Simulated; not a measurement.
## YScO3 (Pnma): N_O, q = −1

Wanted: the geometry of N_O at charge −1 in YScO3 (Pnma), and the states that it brings. We take a cell of 40 host atoms with 1 O taken out and 1 N put in.

Method: plane-wave PAW DFT, PBEsol; relaxation and single points of a defect supercell at fixed charge in a uniform background.

### Step 1. Starting point

The cell holds 40 atoms: 8 Y, 8 Sc, 1 N and 23 O. Its edges and angles: a = 9.539 Å, b = 7.833 Å, c = 9.708 Å, α = 64.9°, β = 48.0°, γ = 67.1°. It derives from YScO3 (space group Pnma). Nearest the centre at fractional (0.469, 0.162, 0.781): N17 at 0.00 Å, Sc16 at 2.11 Å, Sc9 at 2.11 Å, Y8 at 2.21 Å, Y4 at 2.30 Å, O21 at 2.87 Å, O19 at 2.87 Å, O25 at 2.90 Å. The cell carries charge −1.

The host's dielectric constants go in as inputs: (4.84, 4.59, 4.85) for the electrons alone, (22.17, 34.23, 25.60) with the ions, computed on the host (DFPT, PBEsol).

The cell's shortest repeat is 7.8 Å.

### Step 2. Relaxing the atoms, PBEsol

Random displacements of about 0.03 Å break the site symmetry at the start, so that the relaxation can reach a distorted minimum if there is one. Forces are taken at one point at (¼, ¼, ¼). The cell holds 1 electron more than the neutral one, with a uniform background that keeps it neutral on the whole.

File qm1.relax/input.yaml:

```yaml
crystal:
  lattice:
    - [0.0, 7.86995406, 5.3903952]
    - [5.68347066, 0.0, 5.3903952]
    - [5.68347066, 7.86995406, 0.0]
  atoms:
    - { symbol: "Y", position: [0.39653497, 0.58299576, 0.35346503] }
    - { symbol: "Y", position: [0.89653497, 0.08299576, 0.85346503] }
    - { symbol: "Y", position: [0.08299576, 0.39653497, 0.16700424] }
    - { symbol: "Y", position: [0.58299576, 0.89653497, 0.66700424] }
    - { symbol: "Y", position: [0.41700424, 0.10346503, 0.33299576] }
    - { symbol: "Y", position: [0.91700424, 0.60346503, 0.83299576] }
    - { symbol: "Y", position: [0.10346503, 0.91700424, 0.14653497] }
    - { symbol: "Y", position: [0.60346503, 0.41700424, 0.64653497] }
    - { symbol: Sc, position: [0.25, 0.25, 0.75] }
    - { symbol: Sc, position: [0.75, 0.75, 0.25] }
    - { symbol: Sc, position: [0.0, 0.0, 0.5] }
    - { symbol: Sc, position: [0.5, 0.5, 0.0] }
    - { symbol: Sc, position: [0.25, 0.75, 0.75] }
    - { symbol: Sc, position: [0.75, 0.25, 0.25] }
    - { symbol: Sc, position: [0.0, 0.5, 0.5] }
    - { symbol: Sc, position: [0.5, 0.0, 0.0] }
    - { symbol: "N", position: [0.46864062, 0.16161532, 0.78135938] }
    - { symbol: O, position: [0.96864062, 0.66161532, 0.28135938] }
    - { symbol: O, position: [0.40867012, 0.78277039, 0.02294842] }
    - { symbol: O, position: [0.90867012, 0.28277039, 0.52294842] }
    - { symbol: O, position: [0.22705158, 0.96438892, 0.84132988] }
    - { symbol: O, position: [0.72705158, 0.46438892, 0.34132988] }
    - { symbol: O, position: [0.28277039, 0.40867012, 0.28561108] }
    - { symbol: O, position: [0.78277039, 0.90867012, 0.78561108] }
    - { symbol: O, position: [0.46438892, 0.22705158, 0.46722961] }
    - { symbol: O, position: [0.96438892, 0.72705158, 0.96722961] }
    - { symbol: O, position: [0.16161532, 0.96864062, 0.58838468] }
    - { symbol: O, position: [0.66161532, 0.46864062, 0.08838468] }
    - { symbol: O, position: [0.33838468, 0.53135938, 0.91161532] }
    - { symbol: O, position: [0.83838468, 0.03135938, 0.41161532] }
    - { symbol: O, position: [0.21722961, 0.09132988, 0.21438892] }
    - { symbol: O, position: [0.71722961, 0.59132988, 0.71438892] }
    - { symbol: O, position: [0.03561108, 0.27294842, 0.03277039] }
    - { symbol: O, position: [0.53561108, 0.77294842, 0.53277039] }
    - { symbol: O, position: [0.09132988, 0.71722961, 0.47705158] }
    - { symbol: O, position: [0.59132988, 0.21722961, 0.97705158] }
    - { symbol: O, position: [0.27294842, 0.53561108, 0.65867012] }
    - { symbol: O, position: [0.77294842, 0.03561108, 0.15867012] }
    - { symbol: O, position: [0.03135938, 0.33838468, 0.71864062] }
    - { symbol: O, position: [0.53135938, 0.83838468, 0.21864062] }
  host:
    repeats: [1, 1, 1]
    atoms:
      - { symbol: "Y", position: [0.39653497, 0.58299576, 0.35346503] }
      - { symbol: "Y", position: [0.89653497, 0.08299576, 0.85346503] }
      # ... 38 more atoms of the perfect host
total_charge: -1
basis:
  ecutwfc: 420
  xc_grid: 2
hamiltonian:
  xc: pbesol
  pseudopotentials: { kind: paw, paw: { folder: soft_1 }, xc_functional: pbe }
kpoints:
  mp_grid: { grid: [1, 1, 1], shift: [0.25, 0.25, 0.25] }
scf:
  occupations: { method: fixed }
  max_iter: 100
output:
  forces: true
  charged_corrections:
    epsilon: [4.84, 4.59, 4.85]
    static_epsilon: [22.17, 34.23, 25.6]
    defect_position: [0.468641, 0.161615, 0.781359]
relax:
  f_tol: 0.03
  max_steps: 80
  random_displacement: { amplitude: 0.03, seed: 1641 }
checkpoint:
  write: "../qm1.relax.run"
  compress: false
  write_wavefunctions: true
  write_every: 100000
```

The run is started by

```
> dft run input.yaml --threads 4 --pin off --max-ram 15073MiB --backend cpu --events-out ev --progress --plain --runs-dir out
```

Numbers of over 12 decimals in the logs are rounded to 6 here.

What it wrote:

```text
[... repeated set-up lines and file paths are left out, and long positions are rounded to six places ...]
Engine: dft, aarch64-unknown-linux-gnu
Pseudopotentials: kind: paw
Pseudopotential: Y, paw, valence charge 11, recommended cutoff 420 eV (normal), soft_1/Y.paw
Pseudopotential: Sc, paw, valence charge 11, recommended cutoff 420 eV (normal), soft_1/Sc.paw
Pseudopotential: N, paw, valence charge 5, recommended cutoff 420 eV (normal), soft_1/N.paw
Pseudopotential: O, paw, valence charge 6, recommended cutoff 420 eV (normal), soft_1/O.paw
Functional definition: PBEsol
  exchange = pbesol_x
  correlation = pbesol_c
Crystal: 40 atoms, lattice volume = 482.210 Å³
Basis set: ecut = 420 eV, 9391 PW (Γ), exchange–correlation on 128×108×144 points (8 copies of the dense FFT grid, shifted against one another)
Bands: 200, of which v1, the nominal top of the filled ones, is band 160 counted from 1 (159 counted from 0)
Symmetry: 1 space group operations
k-points: 1
Non-local potential: Y, projectors of the file, l = 0: 3, l = 1: 2, l = 2: 2, l = 3: 1
Non-local potential: Sc, projectors of the file, l = 0: 3, l = 1: 2, l = 2: 3, l = 3: 1
Non-local potential: N, projectors of the file, l = 0: 2, l = 1: 2, l = 2: 1
Non-local potential: O, projectors of the file, l = 0: 2, l = 1: 2, l = 2: 1
PAW form: soft (Blöchl's): semilocal exchange-correlation on the pseudo side does not see the compensation charge
PAW frozen core: Y, regenerated for the run's functional, and the local potential with it (the file was generated under x = pbe(κ = 0.804, μ = 0.219515), c = pbe(β = 0.066725))
PAW frozen core: Sc, regenerated for the run's functional, and the local potential with it (the file was generated under x = pbe(κ = 0.804, μ = 0.219515), c = pbe(β = 0.066725))
PAW frozen core: N, regenerated for the run's functional, and the local potential with it (the file was generated under x = pbe(κ = 0.804, μ = 0.219515), c = pbe(β = 0.066725))
PAW frozen core: O, regenerated for the run's functional, and the local potential with it (the file was generated under x = pbe(κ = 0.804, μ = 0.219515), c = pbe(β = 0.066725))
PAW one-centre angular grid: Y, 590 points (default); XC on 64 Gauss nodes
PAW one-centre angular grid: Sc, 590 points (default); XC on 64 Gauss nodes
PAW one-centre angular grid: N, 110 points (default); XC on 64 Gauss nodes
PAW one-centre angular grid: O, 110 points (default); XC on 64 Gauss nodes
Initial density: superposition of atomic densities (chi_scale 0.1, normalization cell, long waves kept (reshape's long-wave potential 0.08 eV rms))
Initial wavefunctions: pseudopotential atomic-orbital guess
Functional: x = pbesol(κ = 0.804, μ = 0.123457), c = pbesol(β = 0.046)
SCF iter   1: F=—  HF=-60603.042771 eV  |F-HF|=—  |Δ(HF+E_count)|=         —  Δρ=6.28e-2  dr2=2.35e1  ethr=3.10e-3  ⟨swp⟩=4.0  Hψ=632  notcnv=0  defer=34
preconditioner: auto → Resta (q_TF=auto, 2.548 Å⁻¹)  ε∞=3.9  [insulator: Δε(μ)=3.849 eV  Ē_g=16.721 eV  n_scr=126 (ndim 8)  ℏωp=28.7 eV  f_vac=0.000  ε∞_Penn≈3.9]
SCF iter   2: F=—  HF=-60599.463129 eV  |F-HF|=—  |Δ(HF+E_count)|=    3.58e0  Δρ=2.98e-2  dr2=4.17e0  ethr=3.10e-3  ⟨swp⟩=3.0  Hψ=298  notcnv=0  defer=37
SCF iter   3: F=—  HF=-60599.228741 eV  |F-HF|=—  |Δ(HF+E_count)|=   2.34e-1  Δρ=1.58e-2  dr2=1.21e0  ethr=1.30e-3  ⟨swp⟩=2.0  Hψ=291  notcnv=0  defer=36
SCF iter   4: F=—  HF=-60599.202691 eV  |F-HF|=—  |Δ(HF+E_count)|=   2.61e-2  Δρ=3.14e-3  dr2=4.99e-2  ethr=3.77e-4  ⟨swp⟩=2.0  Hψ=318  notcnv=0  defer=36
SCF iter   5: F=—  HF=-60599.208162 eV  |F-HF|=—  |Δ(HF+E_count)|=   5.47e-3  Δρ=1.37e-3  dr2=7.49e-3  ethr=1.56e-5  ⟨swp⟩=2.0  Hψ=340  notcnv=0  defer=38
SCF iter   6: F=—  HF=-60599.210829 eV  |F-HF|=—  |Δ(HF+E_count)|=   2.67e-3  Δρ=8.54e-4  dr2=3.06e-3  ethr=2.34e-6  ⟨swp⟩=2.0  Hψ=265  notcnv=0  defer=38
SCF iter   7: F=—  HF=-60599.210420 eV  |F-HF|=—  |Δ(HF+E_count)|=   4.09e-4  Δρ=1.45e-4  dr2=7.83e-5  ethr=9.56e-7  ⟨swp⟩=2.0  Hψ=251  notcnv=0  defer=38
SCF iter   8: F=-60599.210478 eV  HF=-60599.210480 eV  |F-HF|=1.65e-6  |Δ(HF+E_count)|=   6.04e-5  Δρ=4.19e-5  dr2=9.22e-6  ethr=7.03e-9  ⟨swp⟩=4.0  Hψ=589  notcnv=0
SCF 1 converged in 8 iterations: F = -60599.210478 eV  dr2 = 9.22e-6
  greatest PAW one-centre occupation: 0.998 electrons in one spin orbital (limit 2), on the Sc atom at site 13 (counted from 0), in its partial waves of l = 0
relax step   1: F+E_penalty+E_count = -60599.21047833 eV  Δ(F+E_penalty+E_count) = +0.000e0 eV  max|allowed force component| = 1.689e0 eV/Å  Δτ_max = 0.0000 Å  (8 SCF iters, dr2 threshold 2.25e-5 eV, accepted)
[... the SCF cycles and remarks between the steps are left out from here to the last step ...]
relax step   2: F+E_penalty+E_count = -60599.52947235 eV  Δ(F+E_penalty+E_count) = -3.190e-1 eV  max|allowed force component| = 1.102e0 eV/Å  Δτ_max = 0.1185 Å  (6 SCF iters, dr2 threshold 1.00e-4 eV, accepted)
relax step   3: F+E_penalty+E_count = -60599.74977311 eV  Δ(F+E_penalty+E_count) = -2.203e-1 eV  max|allowed force component| = 1.117e-1 eV/Å  Δτ_max = 0.0979 Å  (5 SCF iters, dr2 threshold 7.60e-5 eV, accepted)
relax step   4: F+E_penalty+E_count = -60599.75628454 eV  Δ(F+E_penalty+E_count) = -6.511e-3 eV  max|allowed force component| = 8.257e-2 eV/Å  Δτ_max = 0.0131 Å  (7 SCF iters, accepted)
SCF iter   1: F=—  HF=-60599.760640 eV  |F-HF|=—  |Δ(HF+E_count)|=         —  Δρ=1.33e-3  dr2=6.35e-3  ethr=1.90e-5  ⟨swp⟩=5.0  Hψ=376  notcnv=0  defer=38
SCF iter   2: F=—  HF=-60599.759425 eV  |F-HF|=—  |Δ(HF+E_count)|=   1.22e-3  Δρ=6.99e-4  dr2=1.68e-3  ethr=1.99e-6  ⟨swp⟩=3.0  Hψ=328  notcnv=0  defer=38
SCF iter   3: F=—  HF=-60599.759118 eV  |F-HF|=—  |Δ(HF+E_count)|=   3.07e-4  Δρ=3.47e-4  dr2=4.78e-4  ethr=5.25e-7  ⟨swp⟩=2.0  Hψ=283  notcnv=0  defer=37
SCF iter   4: F=—  HF=-60599.759034 eV  |F-HF|=—  |Δ(HF+E_count)|=   8.36e-5  Δρ=5.91e-5  dr2=1.46e-5  ethr=1.49e-7  ⟨swp⟩=2.0  Hψ=263  notcnv=0  defer=31
SCF iter   5: F=—  HF=-60599.759892 eV  |F-HF|=—  |Δ(HF+E_count)|=   8.57e-4  Δρ=1.50e-5  dr2=8.56e-7  ethr=4.58e-9  ⟨swp⟩=2.0  Hψ=242  notcnv=0  defer=31
SCF iter   6: F=—  HF=-60599.759892 eV  |F-HF|=—  |Δ(HF+E_count)|=   2.36e-7  Δρ=7.81e-6  dr2=2.32e-7  ethr=3.13e-11  ⟨swp⟩=4.0  Hψ=619  notcnv=0
SCF iter   7: F=-60599.759892 eV  HF=-60599.759892 eV  |F-HF|=1.11e-8  |Δ(HF+E_count)|=   2.14e-8  Δρ=2.63e-6  dr2=2.77e-8  ethr=3.13e-11  ⟨swp⟩=4.0  Hψ=552  notcnv=0
SCF 5 converged in 7 iterations: F = -60599.759892 eV  dr2 = 2.77e-8
relax step   5: F+E_penalty+E_count = -60599.75989199 eV  Δ(F+E_penalty+E_count) = -3.607e-3 eV  max|allowed force component| = 2.797e-2 eV/Å  Δτ_max = 0.0179 Å  (7 SCF iters, accepted)
NSCF: frozen V_eff on 1 k-points
the band table was solved once a step of the walk had ended and its energy, with any forces and stress, was formed, with the checks that follow a solve (905 applications of the Hamiltonian). They found nothing against the state; [...]
SCF converged after 7 iterations
Free energy (F): -60599.759892 eV
Harris-Foulkes:  -60599.759892 eV  (|F-HF|=1.11e-8)
Internal energy: -60599.759892 eV  (E = F + TS)
E sigma→0 (E₀):  -60599.759892 eV
Fermi energy:    10.309529 eV
--- Per-component energies (eV) ---
  E_band       = -1489.775133
  E_kinetic    = 8250.401370
  E_local      = -16399.824077  (includes V_loc(G=0)·N_el)
  E_nonlocal   = 2586.864552
  E_hartree    = 5732.320761
  E_xc         = -3833.906507
  E_vxc        = -4708.358498  (∫ρ·V_xc dr)
  E_paw        = -33563.355063  (= ΣΔE_a)
  E_vpaw       = -2683.515538  (= ΣTr[D̂ρ^β])
  E_aug_tail   = 0.018989  (compensation charges beyond the density's cutoff)
  E_ewald      = -23375.342028
  E_core_change = 3.062109  (= ΣΔE_core)
  E_smearing   = -0.000000  (= −TS)
  E_closure    = -0.000000  (closes the sum)
  E_deformation_potential = -20.579121  (in the stress; not in F)
  Σ components = -60599.759892   (vs F -60599.759892, Δ=0.00e0)
--- Forces (eV/Å), atoms counted from 1 ---
  atom   1  Y      0.00619757     0.01324264     0.00323760
  atom   2  Y      0.00529514    -0.01206975     0.00053153
  atom   3  Y      0.00595514    -0.00090025     0.00024471
  atom   4  Y      0.01052810     0.00555333     0.01054395
  atom   5  Y     -0.00143557     0.00848066    -0.00690536
  atom   6  Y      0.00517305    -0.00816019    -0.00698054
  atom   7  Y     -0.00447745    -0.00053057    -0.02504124
  atom   8  Y     -0.01815615    -0.00188373    -0.00425893
  atom   9  Sc    -0.01221194    -0.02720736     0.01024565
  atom  10  Sc     0.00802169     0.00658923    -0.00219082
  atom  11  Sc     0.00783439    -0.01128566    -0.00642884
  atom  12  Sc    -0.00129324    -0.00980911     0.00480493
  atom  13  Sc    -0.00018068     0.00838705     0.00373526
  atom  14  Sc     0.00948928     0.00653166    -0.01011385
  atom  15  Sc     0.00307510    -0.00991524    -0.00491419
  atom  16  Sc    -0.01113567     0.02356506     0.00712548
  atom  17  N     -0.02681932     0.00270599    -0.02796564
  atom  18  O     -0.00015071     0.00127938     0.00840217
  atom  19  O      0.00152601    -0.00058818    -0.00055729
  atom  20  O      0.00323251     0.00366991    -0.00097638
  atom  21  O      0.00250847     0.00059115     0.00534422
  atom  22  O      0.00078152    -0.00104256    -0.00088498
  atom  23  O     -0.00974366    -0.00677559     0.00526168
  atom  24  O      0.00226384    -0.00788041     0.00359683
  atom  25  O      0.00467596     0.00684308     0.00152017
  atom  26  O     -0.00852431    -0.00057103    -0.00154512
  atom  27  O      0.00257429     0.00362461     0.00635095
  atom  28  O      0.00096388    -0.00145610     0.00376126
  atom  29  O      0.00859309     0.00084748     0.01384457
  atom  30  O     -0.00306186    -0.00066677    -0.00037454
  atom  31  O     -0.00466356     0.00874254    -0.00884598
  atom  32  O      0.00762695    -0.00726724     0.00426029
  atom  33  O     -0.00225206    -0.00732104    -0.00620734
  atom  34  O      0.00746378     0.00484069     0.00591595
  atom  35  O      0.00018874     0.00848158    -0.00063965
  atom  36  O     -0.00195970     0.00425059     0.00357929
  atom  37  O     -0.00465122    -0.00285223     0.00520683
  atom  38  O     -0.00227209    -0.00195218     0.00174524
  atom  39  O      0.00476173     0.00090352     0.00418753
  atom  40  O      0.00428011     0.00103740     0.00137747
  max |Σ_I F_I| component: 3.24e-5 eV/Å
--- Charged-cell corrections in eV (Makov–Payne, q = -1.000 e, ε = [22.170, 34.230, 25.600]) ---
  F (periodic)     = -60599.759892  (uncorrected; the corrections below are reported, never added to it)
  E_corr1          = +0.098572  (monopole, q²α_M/2ε̄L, of the cell on which ε is isotropic)
  F Makov-Payne    = -60599.661320  (F + E_corr1; no measured alignment; for a localised charge, not one spread in a band: unchecked)
  no potential alignment in this run, which stands beside a crystal: run the host's input off dft write-host-input, and read the two finished runs by dft place-levels (neither reads a slab, a wire or a sheet, whose cell leaves a vacuum)
--- Band table (eV) ---
  k-point 0: bands = ["-37.0856", "-37.0807", "-37.0480", "-37.0440", [... 192 left out ...] "16.4410", "16.5286", "16.5427", "16.6016"]
--- Relaxed structure (5 steps of the walk, 5 accepted, 0 SCFs on fresh bases) ---
  F+E_penalty+E_count = -60599.75989199 eV   max|allowed force component| = 2.797e-2 eV/Å
  atoms:
    - { symbol: Y, position: [0.395038, 0.585857, 0.349245] }
    - { symbol: Y, position: [0.900098, 0.080784, 0.854354] }
    - { symbol: Y, position: [0.085905, 0.397824, 0.163357] }
    - { symbol: Y, position: [0.580579, 0.896728, 0.668633] }
    - { symbol: Y, position: [0.415896, 0.102945, 0.328997] }
    - { symbol: Y, position: [0.920267, 0.598209, 0.833720] }
    - { symbol: Y, position: [0.106214, 0.919012, 0.143648] }
    - { symbol: Y, position: [0.601075, 0.413059, 0.648971] }
    - { symbol: Sc, position: [0.257928, 0.249212, 0.748392] }
    - { symbol: Sc, position: [0.748553, 0.748824, 0.251276] }
    - { symbol: Sc, position: [-0.004287, 0.000890, 0.502774] }
    - { symbol: Sc, position: [0.502189, 0.499498, -0.001189] }
    - { symbol: Sc, position: [0.250749, 0.750600, 0.747267] }
    - { symbol: Sc, position: [0.746812, 0.249585, 0.253977] }
    - { symbol: Sc, position: [-0.001583, 0.499560, 0.500691] }
    - { symbol: Sc, position: [0.501106, 0.006461, -0.008512] }
    - { symbol: N, position: [0.466081, 0.160270, 0.783396] }
    - { symbol: O, position: [0.969595, 0.662734, 0.279898] }
    - { symbol: O, position: [0.406025, 0.777673, 0.031658] }
    - { symbol: O, position: [0.908083, 0.283364, 0.522568] }
    - { symbol: O, position: [0.218749, 0.965082, 0.843401] }
    - { symbol: O, position: [0.728025, 0.463540, 0.341549] }
    - { symbol: O, position: [0.280626, 0.407137, 0.283241] }
    - { symbol: O, position: [0.789657, 0.902534, 0.790556] }
    - { symbol: O, position: [0.459446, 0.232000, 0.460417] }
    - { symbol: O, position: [0.966967, 0.720110, 0.969524] }
    - { symbol: O, position: [0.160743, 0.969392, 0.588568] }
    - { symbol: O, position: [0.661015, 0.469017, 0.089079] }
    - { symbol: O, position: [0.339826, 0.536082, 0.909911] }
    - { symbol: O, position: [0.839771, 0.029912, 0.409886] }
    - { symbol: O, position: [0.217105, 0.093196, 0.219374] }
    - { symbol: O, position: [0.717795, 0.595341, 0.715294] }
    - { symbol: O, position: [0.030244, 0.278674, 0.032921] }
    - { symbol: O, position: [0.534801, 0.776024, 0.532651] }
    - { symbol: O, position: [0.090455, 0.718400, 0.474945] }
    - { symbol: O, position: [0.594253, 0.217181, 0.977264] }
    - { symbol: O, position: [0.270629, 0.539307, 0.655674] }
    - { symbol: O, position: [0.772601, 0.034443, 0.159747] }
    - { symbol: O, position: [0.028231, 0.339267, 0.717771] }
    - { symbol: O, position: [0.531994, 0.835410, 0.221327] }
```

The job ended after 22 s (4 threads of Arm Neoverse V2, shared host; peak memory 0.95 GiB; 80 s of CPU time).

Relaxation path:

| step | energy less that of the first step (eV) | largest force component (eV/Å) |
| --- | --- | --- |
| 1 | 0.0000 | 1.6891 |
| 2 | -0.3190 | 1.1025 |
| 3 | -0.5393 | 0.1117 |
| 4 | -0.5458 | 0.0826 |
| 5 | -0.5494 | 0.0280 |

The atoms that moved most (Å, from the sites as typed, ahead of the random displacement, the mean shift of all atoms taken out):

| atom | dx | dy | dz | length |
| --- | --- | --- | --- | --- |
| O24 | -0.007 | 0.096 | 0.005 | 0.096 |
| O25 | -0.011 | -0.090 | 0.001 | 0.090 |
| Sc16 | -0.012 | -0.055 | 0.042 | 0.070 |
| O19 | 0.020 | 0.051 | -0.041 | 0.068 |
| Sc9 | -0.014 | 0.053 | 0.039 | 0.067 |
| O21 | 0.016 | -0.046 | -0.040 | 0.063 |
| O31 | 0.039 | 0.041 | 0.010 | 0.057 |
| O26 | -0.027 | 0.041 | -0.023 | 0.054 |

Final coordinates:

```xyz
40
Lattice="0.0000 7.8700 5.3904 5.6835 0.0000 5.3904 5.6835 7.8700 0.0000" Properties=species:S:1:pos:R:3 pbc="T T T"
Y     5.3146    5.8575    5.2874
Y     5.3148   13.8075    5.2873
Y     3.1895    1.9617    2.6075
Y     8.8967    9.8312    7.9633
Y     2.4549    5.8623    2.7968
Y     8.1383   13.8038    8.1852
Y     6.0396    1.9664    5.5264
Y     6.0360    9.8378    5.4666
Sc    5.6699    7.9197    2.7337
Sc    5.6840    7.8686    8.0715
Sc    2.8626    3.9231   -0.0183
Sc    2.8321    3.9428    5.3995
Sc    8.5131    7.8543    5.3977
Sc    2.8620    7.8762    5.3710
Sc    5.6849    3.9280    2.6843
Sc   -0.0117    3.8767    2.7360
N     5.3633    9.8333    3.3763
O     5.3574    9.8335    8.7989
O     4.5998    3.4445    6.3806
O     4.5805   11.2592    6.4224
O    10.2785    8.3591    6.3813
O     4.5757    8.4175    6.4230
O     3.9237    4.4376    3.7073
O     9.6226   12.4362    9.1216
O     3.9353    7.2393    3.7272
O     9.6030   15.2401    9.0940
O     8.8546    5.8970    6.0919
O     3.1719    5.9032    6.0913
O     8.2183    9.8354    4.7215
O     2.4996    9.8347    4.6879
O     1.7765    3.4351    1.6726
O     7.4490   11.2783    7.0783
O     1.7709    0.4971    1.6652
O     7.4378    8.4008    7.0659
O     6.7823    4.4497    4.3601
O     6.7886   12.3678    4.3740
O     6.7916    7.2900    4.3659
O     1.1037    7.3375    4.3503
O     6.0076    5.8710    1.9810
O     6.0059    5.9286    7.3709
```

The largest force component ends at 0.0280 eV/Å, within the tolerance of 0.03 eV/Å. The energy fell by 0.55 eV, counted from the randomly displaced start.

Neighbours of N17 at the end:

| atom | distance (Å) |
| --- | --- |
| Sc16 | 2.041 |
| Sc9 | 2.042 |
| Y8 | 2.196 |
| Y4 | 2.295 |
| O21 | 2.908 |
| O19 | 2.910 |
| O25 | 2.982 |
| O24 | 2.988 |

(Part 1 of 2 ends here.)

[Logs are printed without paths, hosts, clocks, repeated set-up lines and the standing remarks that a program may print on its own settings, such as how far it seeks lower states.]

[Hosts, paths, dates, database ids (printed as entryN), source tags and the programs' standing remarks are cut or masked in the printed files.]

[A defect's name tells the site on which it was built; relaxed atoms can leave that site.]

[For some hosts the program warned that the k-mesh of the response run may be too coarse for force constants and the static dielectric constant; such warnings are not shown here.]
